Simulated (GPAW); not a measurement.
An input for GPAW 26.7.0 (CdTe (P6_3mc)):

```python
import json
import numpy as np
from gpaw.mpi import world
from gpaw.response.g0w0 import G0W0

gw = G0W0('full.gpw',
    filename='gw',
    kpts=[0],
    bands=(16, 20),
    ecut=80,
    nbands=229,
    integrate_gamma='WS',
    ppa=True,
    E0=15.0)
gw.calculate()
res = {mode: {k: v for k, v in r.items() if k != 'sigma_eskwn'}
       for mode, r in gw.all_results.items()}

if world.rank == 0:
    with open('result.json', 'w') as f:
        json.dump(res, f, default=lambda x: x.tolist())
```

```sh
mpirun -n 4 gpaw python run.py
```

The stored states that it reads are on a 3×3×2 mesh. It takes space group P6_3mc (No. 186, hexagonal). Conventional cell: a = 4.633 Å, b = 4.633 Å, c = 7.602 Å, α = 90.00°, β = 90.00°, γ = 120.00°. Nearest to Cd lie 4 Te at 2.84 to 2.85 Å. Nearest to Te lie 4 Cd at 2.84 to 2.85 Å. Farther neighbours and most contacts between anions are not listed.

Q: How long will it take on 4 MPI ranks of Intel Xeon Platinum 8488C (Sapphire Rapids), shared host, and how much memory?

It took 36 s; on shared hardware allow 18 s to 72 s. Peak host memory was 1.9 GiB.

The screening grows as filled bands × empty bands × pairs of k points, times the square of the screening basis for the matrix.

[Paths, hosts, dates, memory and timing lines, banners, echoed tables and standing remarks are left out of the program output.]

[Logs are printed without paths, hosts, clocks, repeated set-up lines and the standing remarks that a program may print on its own settings, such as how far it seeks lower states.]

[Runs of the session that timed out or met a known fault of the program may be left out.]

[Hosts, paths, dates, database ids (printed as entryN), source tags and the programs' standing remarks are cut or masked in the printed files.]
